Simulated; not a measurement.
Records of electronic-structure calculations.

```xyz
2
Lattice="3.083 0.000 0.000 0.000 3.083 0.000 0.000 0.000 3.083" Properties=species:S:1:pos:R:3 pbc="T T T" subject="MgRh (Pm-3m): phonons and vibrational spectra" method="DFT PBEsol, scalar-relativistic, plane waves, PAW; PAW set soft_1" program="unnamed code" settings_of_one_run="cutoff 420 eV, 16×16×16 k-mesh, 4×4×4 q-mesh, Methfessel-Paxton occupations, smearing width 0.2 eV, PAW set soft 1" cost="2 runs, 8.8 min in all on 4 threads of Arm Neoverse V1, shared host (the runs of this entry)" notes="The program’s warnings: eigensolver not converged. With no gap, or one that is small against the smearing, the frequencies hang on the k mesh and the smearing, most of all near Kohn anomalies. The phonon runs are without spin polarisation, although the cell has an odd electron count. The PAW files were made for PBE and serve the other functionals too. A phonon run warned that its eigensolver left some bands unconverged in a pass. These are harmonic frequencies at zero temperature: anharmonic shifts, linewidths and thermal expansion are left out." space_group_within_0p01_a="Pm-3m" volume_per_atom="14.6 Å³" electronic_character="no gap on this mesh" highest_optical_mode_at_the_zone_centre_no_lo_to_term="286 cm⁻¹" lowest_optical_zone_centre_mode="286 cm⁻¹" lowest_mode_on_the_q_mesh_acoustic_modes_at_gamma_apart="58.8 cm⁻¹" highest_frequency_on_the_path_or_at_a_solved_wavevector="330 cm⁻¹" zero_point_energy_per_atom="37.8 meV" heat_capacity_at_300_k="22.7 J/(mol atoms K)" vibrational_entropy_at_300_k="30.1 J/(mol atoms K)" debye_temperature_second_moment="418 K" imaginary_modes_on_the_4x4x4_q_mesh="none"
Mg    0.000    0.000    0.000
Rh    1.541    1.541    1.541
```

[Logs are printed without paths, hosts, clocks, repeated set-up lines and the standing remarks that a program may print on its own settings, such as how far it seeks lower states.]

[Hosts, paths, dates, database ids (printed as entryN), source tags and the programs' standing remarks are cut or masked in the printed files.]
